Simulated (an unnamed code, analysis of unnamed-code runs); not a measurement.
# Li9S3N (Pm-3m):V_S (site 2), energy along the line between two charge states (+1/0)

How strongly does a change of charge at V_S (site 2) couple to the lattice of Li9S3N (Pm-3m)? We take a cell of 78 host atoms with 1 S taken out, with the states relaxed beforehand.

Program: the unnamed code. Level of theory: plane-wave PAW DFT, PBEsol; two charge states of a defect supercell on the line between their minima, with what follows for optical transitions and capture. Results are calculated unless marked as measured.

Report form: the programs' logs are mostly left out.

### 1. The structure

The cell holds 77 atoms: 54 Li, 17 S and 6 N. Its edges and angles: a = 12.197 Å, b = 7.714 Å, c = 10.909 Å, α = 90.0°, β = 90.0°, γ = 108.4°. It derives from Li9S3N (space group Pm-3m). Nearest the centre at fractional (0.667, 0.833, 0.500): Li9 at 2.49 Å, Li26 at 2.49 Å, Li57 at 2.49 Å, Li44 at 2.49 Å, Li54 at 2.51 Å, Li3 at 2.51 Å, Li24 at 2.51 Å, Li51 at 2.51 Å.

Screening for the image-charge correction: ε∞ = 4.54, ε0 = 11.18, from a response run on this crystal (DFPT, PBEsol) at that run's own cell.

The cell's shortest repeat is 7.7 Å.

Found beforehand by place-levels on the two relaxed states: the level (+1/0) lies 1.29 eV above the valence top of a gap of 2.35 eV (PBEsol). Its points were sampled on a finer mesh than the zone-centre runs below, since the zone centre alone misses the host's energy in this cell.

### 2. Charge 0 at its own minimum

This point is the zero of the line: the relaxed structure of the state that holds the electron.

cc1.q0.l0/input.yaml

```yaml
crystal:
  lattice:
    - [10.90945604, 5.45472802, 0.0]
    - [-5.45472802, 5.45472802, 0.0]
    - [0.0, 0.0, 10.90945604]
  atoms:
    - { symbol: Li, position: [-0.00178566279, 0.21679235632, 0.39284248623] }
    - { symbol: Li, position: [0.33478948248, 0.88519261341, 0.39282806164] }
    - { symbol: Li, position: [0.66658242999, 0.54925769402, 0.38779182046] }
    - { symbol: Li, position: [0.14415406191, 0.07252169078, 0.10943060467] }
    - { symbol: Li, position: [0.47545846727, 0.73822210404, 0.10897297244] }
    - { symbol: Li, position: [0.81112102792, 0.40589557467, 0.10939745834] }
    - { symbol: Li, position: [0.19071973883, 0.59559981279, 0.39063183994] }
    - { symbol: Li, position: [0.52192382009, 0.26142423852, 0.39093486505] }
    - { symbol: Li, position: [0.85417249987, 0.92736754986, 0.38863022758] }
    - { symbol: Li, position: [0.00061164272, 0.78268394448, 0.10716839005] }
    - { symbol: Li, position: [0.33252704646, 0.44869132869, 0.10727007581] }
    - { symbol: Li, position: [0.66641500932, 0.11790593609, 0.10668897487] }
    - { symbol: Li, position: [0.00050927598, 0.21873786272, 0.10721136455] }
    - { symbol: Li, position: [0.33238056049, 0.88471011068, 0.10723912929] }
    - { symbol: Li, position: [0.66665372528, 0.54929226685, 0.10671284291] }
    - { symbol: Li, position: [0.18910160095, 0.59504339317, 0.10940742485] }
    - { symbol: Li, position: [0.52210232293, 0.26148443967, 0.10946150775] }
    - { symbol: Li, position: [0.85776253433, 0.92928599886, 0.10898196451] }
    - { symbol: Li, position: [0.0016740682, 0.50128091593, 0.25093545012] }
    - { symbol: Li, position: [0.33166892499, 0.1661630294, 0.2509508729] }
    - { symbol: Li, position: [0.666535721, 0.83365712275, 0.23739990903] }
    - { symbol: Li, position: [-0.00175955896, 0.78227396245, 0.39280382123] }
    - { symbol: Li, position: [0.33489030026, 0.45058639813, 0.392779227] }
    - { symbol: Li, position: [0.66671125988, 0.11789798528, 0.38792747855] }
    - { symbol: Li, position: [0.14242921194, 0.07164443404, 0.39046138102] }
    - { symbol: Li, position: [0.47884478273, 0.73969348637, 0.38858402096] }
    - { symbol: Li, position: [0.81122785601, 0.40607184924, 0.39097737615] }
    - { symbol: S, position: [-0.0002338367, 0.50032697912, -0.00012559356] }
    - { symbol: S, position: [0.3333745476, 0.16708360296, -1.547717e-05] }
    - { symbol: S, position: [0.66660183714, 0.83371741394, -2.814985e-05] }
    - { symbol: S, position: [0.16651055568, 0.33372869855, 0.25065847273] }
    - { symbol: S, position: [0.50040139023, -0.0001900116, 0.24869558014] }
    - { symbol: S, position: [0.83270832006, 0.66755638938, 0.24862872934] }
    - { symbol: S, position: [0.16648493257, 0.83357727947, 0.25068804974] }
    - { symbol: S, position: [0.50047627992, 0.50146505171, 0.24863739104] }
    - { symbol: S, position: [0.83268047523, 0.16595070249, 0.24865066647] }
    - { symbol: "N", position: [0.00091204678, 0.00090235902, -5.529793e-05] }
    - { symbol: "N", position: [0.33226117173, 0.66652809151, -7.84154e-06] }
    - { symbol: "N", position: [0.66657425003, 0.33369886586, -3.961469e-05] }
    - { symbol: Li, position: [0.00066748896, 0.21879570626, 0.89267747898] }
    - { symbol: Li, position: [0.33268228165, 0.88470213916, 0.89256661082] }
    - { symbol: Li, position: [0.66669643503, 0.54950380255, 0.89330774627] }
    - { symbol: Li, position: [0.14245891846, 0.07165602252, 0.60934547177] }
    - { symbol: Li, position: [0.47872032655, 0.73976464612, 0.61152904972] }
    - { symbol: Li, position: [0.81122256064, 0.40602273554, 0.60884089955] }
    - { symbol: Li, position: [0.18903547769, 0.59496540726, 0.89058214509] }
    - { symbol: Li, position: [0.52202496916, 0.26154959084, 0.89042525796] }
    - { symbol: Li, position: [0.85768040423, 0.92931692743, 0.89103874908] }
    - { symbol: Li, position: [-0.00184325402, 0.78212556181, 0.60697662658] }
    - { symbol: Li, position: [0.33488430976, 0.45042647849, 0.60700448465] }
    - { symbol: Li, position: [0.66661807294, 0.1181943166, 0.61207584027] }
    - { symbol: Li, position: [-0.00166233997, 0.21689646356, 0.6070319987] }
    - { symbol: Li, position: [0.33494284977, 0.88518610537, 0.60702924744] }
    - { symbol: Li, position: [0.66639425792, 0.54944038389, 0.61193901297] }
    - { symbol: Li, position: [0.1907045807, 0.59600505695, 0.60943951967] }
    - { symbol: Li, position: [0.52187079854, 0.26118528982, 0.60880313596] }
    - { symbol: Li, position: [0.85444689234, 0.92768028769, 0.61160079854] }
    - { symbol: Li, position: [0.00150857966, 0.50115595833, 0.74899591779] }
    - { symbol: Li, position: [0.33161085455, 0.16620850885, 0.74895809438] }
    - { symbol: Li, position: [0.66657019924, 0.83365018559, 0.76239280994] }
    - { symbol: Li, position: [0.00072144284, 0.78276871818, 0.89264239128] }
    - { symbol: Li, position: [0.33262835794, 0.44860150445, 0.89261361] }
    - { symbol: Li, position: [0.66648827274, 0.11811032676, 0.89325948461] }
    - { symbol: Li, position: [0.14407474141, 0.07245425202, 0.89046152123] }
    - { symbol: Li, position: [0.47549042416, 0.73795905296, 0.89117444746] }
    - { symbol: Li, position: [0.81100851051, 0.40592515919, 0.89035331402] }
    - { symbol: S, position: [0.0002500798, 0.50052943075, 0.49999290131] }
    - { symbol: S, position: [0.33286962985, 0.16685248928, 0.49994121263] }
    - { symbol: S, position: [0.16657360797, 0.3337783719, 0.74921787142] }
    - { symbol: S, position: [0.50051631106, -0.00022195911, 0.75128713802] }
    - { symbol: S, position: [0.83264416469, 0.66755175982, 0.75122836429] }
    - { symbol: S, position: [0.16660357836, 0.8337883161, 0.74922031346] }
    - { symbol: S, position: [0.50049113672, 0.50143161253, 0.75125562313] }
    - { symbol: S, position: [0.83271382933, 0.16598790331, 0.75127968913] }
    - { symbol: "N", position: [-0.00230435807, -0.00074555356, 0.49997725195] }
    - { symbol: "N", position: [0.33539948057, 0.66810611925, 0.49999024376] }
    - { symbol: "N", position: [0.66658501417, 0.33368917885, 0.4999240665] }
  host:
    repeats: [1, 1, 2]
    atoms:
      - { symbol: Li, position: [0.0, 0.21696274, 0.78303726] }
      - { symbol: Li, position: [0.33333333, 0.8836294, 0.78303726] }
      # ... 37 more atoms of the perfect host
basis:
  ecutwfc: 520
  xc_grid: 2
hamiltonian:
  xc: pbesol
kpoints:
  mp_grid: { grid: [1, 1, 1] }
scf:
  occupations: { method: fermi_dirac, width: 0.01 }
  max_iter: 60
output:
  forces: true
  charged_corrections:
    epsilon: 4.54
    static_epsilon: 11.18
    defect_position: [0.666667, 0.833333, 0.5]
  eigenvalues: true
checkpoint:
  read: "../q0.relax_smeared.run"
  write: "../cc1.q0.l0.run"
  compress: false
  write_wavefunctions: false
  write_every: 100000
```

Run with:

```sh
$ dft run input.yaml --threads 4 --pin off --max-ram 7536MiB --backend cpu --events-out ev --progress --plain --runs-dir out
```

The job ended after 2.8 s (4 threads of Intel Xeon Platinum 8488C (Sapphire Rapids), shared host; peak memory 1.3 GiB).

### 3. Single points along the line

To see how much energy the lattice takes up, both states are solved on one line of structures that joins their minima and runs past them.

Structures on the straight line R(λ) = R₀ + λ (R₁ − R₀), with the centre of mass held: λ = 0 is the minimum of charge 0, λ = 1 that of charge +1. Each run starts from a saved state.

One of them, charge +1, moment 1, at λ = -0.4:

The input cc1.qp1_M1.lm0.4/input.yaml repeats cc1.q0.l0/input.yaml but for the atoms, which stand at λ = -0.4, and these sections:

```yaml
total_charge: 1
magnetization:
  spin_polarized: true
  initial_magnetization: 1
  spin_locking: { lock_magnetization: hard }
output:
  forces: true
  charged_corrections:
    epsilon: 4.54
    static_epsilon: 11.18
    defect_position: [0.666667, 0.833333, 0.5]
checkpoint:
  read: "../qp1_M1.relax_smeared.run"
  write: "../cc1.qp1_M1.lm0.4.run"
  compress: false
  write_wavefunctions: false
  write_every: 100000
```

It took 15 s on 4 threads; peak memory 2.1 GiB; 56 s of CPU time.

One of them, charge 0, at λ = -0.4:

The input cc1.q0.lm0.4/input.yaml has the atoms of cc1.qp1_M1.lm0.4/input.yaml; these sections differ:

```yaml
checkpoint:
  read: "../q0.relax_smeared.run"
  write: "../cc1.q0.lm0.4.run"
  compress: false
  write_wavefunctions: false
  write_every: 100000
```

Left out against it: total_charge and magnetization.

The job ended after 5.3 s (4 threads; peak memory 1.4 GiB; 19 s of CPU time).

Energies over each state's lowest point (eV):

| λ | Q (amu½ Å) | charge +1, moment 1 | charge 0 |
| --- | --- | --- | --- |
| -0.4 | -0.451 | 0.5124 | 0.0377 |
| 0 | 0.000 | 0.2586 | 0.0000 |
| 0.5 | 0.563 | 0.0637 | 0.0556 |
| 1 | 1.126 | 0.0000 | 0.2142 |
| 1.4 | 1.577 | 0.0391 | 0.4072 |

The 10 points took 85 s together, 5.6 s each at the median.

On a common scale the upper curve is charge +1 with an electron at the conduction bottom, so its minimum is set 1.07 eV (gap less level) over that of charge 0.

### 4. Configuration-coordinate diagram

Each curve is fitted by a parabola E = ½ Ω² Q² through its own minimum; ħΩ is the phonon energy of the one effective mode and S = relaxation energy / ħΩ its Huang–Rhys factor.

ΔQ = 1.126 amu½ Å, ΔR = 0.385 Å, so the mode's mass is 8.6 amu.

| state | ħΩ (meV) | relaxation energy (eV) | S | largest miss of the parabola (meV) |
| --- | --- | --- | --- | --- |
| charge +1, moment 1 | 41.4 | 0.259 | 6.24 | 2.6 |
| charge 0 | 37.1 | 0.214 | 5.77 | 4.8 |

Move from the lower to the upper state's minimum by atom:

| atom | x (Å) | y (Å) | z (Å) | size |
| --- | --- | --- | --- | --- |
| Li9 | 0.078 | 0.080 | -0.052 | 0.123 |
| Li44 | -0.079 | -0.075 | 0.052 | 0.121 |
| Li26 | -0.076 | -0.077 | -0.052 | 0.120 |
| Li57 | 0.077 | 0.076 | 0.051 | 0.120 |
| Li54 | 0.066 | -0.060 | 0.043 | 0.099 |
| Li51 | -0.065 | 0.060 | 0.043 | 0.098 |
| Li24 | -0.062 | 0.062 | -0.040 | 0.096 |
| Li3 | 0.060 | -0.062 | -0.041 | 0.096 |
| Li45 | 0.042 | 0.040 | -0.008 | 0.059 |
| Li56 | -0.043 | -0.037 | -0.010 | 0.058 |
| Li27 | 0.040 | 0.040 | 0.008 | 0.057 |
| Li8 | -0.038 | -0.042 | 0.007 | 0.057 |

### 5. Vertical changes of charge, corrected

In an optical transition the ions can't follow, so only the electrons screen the change of charge; place-levels corrects the end points with that in mind.

cc1.vertical.yaml

```yaml
host:
  run: host.relax.run
  levels_from: { run: edges.relax.run }
states: [qp1_M1.relax_smeared.run, q0.relax_smeared.run]
vertical:
  - { from: cc1.qp1_M1.l1.run, to: cc1.q0.l1.run, alignment: { sites: { defect_position: [0.666667, 0.833333, 0.5] } } }
  - { from: cc1.q0.l0.run, to: cc1.qp1_M1.l0.run, alignment: { sites: { defect_position: [0.666667, 0.833333, 0.5] } } }
epsilon: 4.54
static_epsilon: 11.18
geometry_from:
  cc1.qp1_M1.l1.run: qp1_M1.relax_smeared.run
  cc1.q0.l0.run: q0.relax_smeared.run
```

Run with:

```sh
$ dft place-levels cc1.vertical.yaml -- --threads 4 --pin off --max-ram 7536MiB
```

Run time: 0.26 s. Hardware: 4 threads.

These are zone-centre runs, so they carry the sampling error that the finer mesh removed from the level.

Vertical changes of charge, corrected (eV). The first two columns give the cost with the electron taken from or given to that edge; the vertical level is the first column, with its sign turned where an electron leaves. One-particle levels count from the valence top, with their correction in brackets; a star marks one that the program finds not clear of the host's bands.

| charges | cost, electron at the valence top | cost, electron at the conduction bottom | correction | one-particle level, first charge | second charge |
| --- | --- | --- | --- | --- | --- |
| +1 to 0 | 1.55 | -0.81 | 0.30 | 1.25 (-0.10) | 1.93 (+0.71) |
| 0 to +1 | -0.59 | 1.76 | 0.18 | 1.08 (+0.24) | 0.24 (-0.60) |

### 6. Orbitals for the electron–phonon coupling

The coupling needs overlaps of orbitals at neighbouring structures, which the program takes from norm-conserving runs with a tight threshold. They are made at the minimum of charge 0, the less charged state, and at four steps along the line, two short and two twice as long. The cutoff is set under the files' recommended 1143 eV to save time; its effect on the coupling is not tested here.

The input cc1.nc0/input.yaml has the atoms of cc1.q0.l0/input.yaml; these sections differ:

```yaml
crystal:
  symmetry: { detect: false }
basis:
  xc_grid: 2
  ecutwfc: 820
hamiltonian:
  xc: pbesol
  pseudopotentials: { kind: nc }
scf:
  occupations: { method: fermi_dirac, width: 0.01 }
  max_iter: 120
  lower_state_search: "off"
  n_extra_bands: 64
  convergence: { dr2_threshold: "1.0e-12 eV" }
output:
  orbitals: { bands: [v30, c30], seedname: "../cc1.nc0" }
  eigenstates: { localisation: true }
checkpoint:
  write: "../cc1.nc0.run"
  compress: false
  write_wavefunctions: true
  write_every: 100000
```

Left out against it: crystal.host.

Run with:

```sh
$ dft run input.yaml --threads 4 --pin off --max-ram 7536MiB --backend cpu --events-out ev --progress --plain --runs-dir out
```

The job ended after 13 s (4 threads; peak memory 1.9 GiB).

Levels next to the filling edge (bands from 0):

| spin | band | energy (eV) | occupation | spread over (atoms) |
| --- | --- | --- | --- | --- |
| both | 141 | 3.262 | 2.00 | 9.9 |
| both | 142 | 3.268 | 2.00 | 13.3 |
| both | 143 | 3.384 | 2.00 | 16.1 |
| both | 144 | 3.403 | 2.00 | 17.2 |
| both | 145 | 3.416 | 2.00 | 15.6 |
| both | 146 | 4.462 | 2.00 | 17.8 |
| both | 147 | 5.857 | 0.00 | 64.6 |
| both | 148 | 5.983 | 0.00 | 67.3 |
| both | 149 | 6.464 | 0.00 | 50.4 |
| both | 150 | 6.761 | 0.00 | 19.0 |
| both | 151 | 7.139 | 0.00 | 24.6 |

The displaced runs:

| Q (amu½ Å) | outcome | energy less the first (meV) | time |
| --- | --- | --- | --- |
| -0.1836 | converged | 6.01 | 12 s |
| -0.0918 | converged | 1.45 | 12 s |
| 0.0918 | converged | 1.61 | 11 s |
| 0.1836 | converged | 6.22 | 11 s |

### 7. The coupling

The slope of the matrix element between the defect level and the band-edge states, along the line, is the coupling that drives capture.

cc1.yaml

```yaml
reference: cc1.nc0.orbitals
displaced: [cc1.nc1.orbitals, cc1.nc2.orbitals, cc1.nc3.orbitals, cc1.nc4.orbitals]
states: [v8, c8]
```

Run with:

```sh
$ dft overlap-orbitals cc1.yaml
```

The job ended after 0.23 s (4 threads).

W = d⟨defect|H|band⟩/dQ in eV amu⁻½ Å⁻¹, root mean square over the states named: the first spread-out states under and over the defect level, with partners within 0.06 eV, five at most; they need not be the host's band edges:

| carrier | spin | defect level | edge states | \|W\| | \|W\| with the projectors' correction | fit error | slope of the defect level (same unit) |
| --- | --- | --- | --- | --- | --- | --- | --- |
| hole | both | v1 | v2 v3 v4 | 1.5e-4 | 1.5e-4 | 7.8e-8 | 0.394 |
| electron | both | v1 | c1 | 2.2e-4 | 2.3e-4 | 1.7e-7 | 0.394 |

The largest couplings of the defect level to single states of the window: c2 (+1.52 eV) 0.14, c6 (+2.75 eV) 0.055, c3 (+2.00 eV) 0.038, c4 (+2.30 eV) 9.1e-4, v5 (-1.19 eV) 3.5e-4.

(Continued in part 2 of 2.)

[Logs are printed without paths, hosts, clocks, repeated set-up lines and the standing remarks that a program may print on its own settings, such as how far it seeks lower states.]

[Hosts, paths, dates, database ids (printed as entryN), source tags and the programs' standing remarks are cut or masked in the printed files.]

[For some hosts the program warned that the k-mesh of the response run may be too coarse for force constants and the static dielectric constant; such warnings are not shown here.]
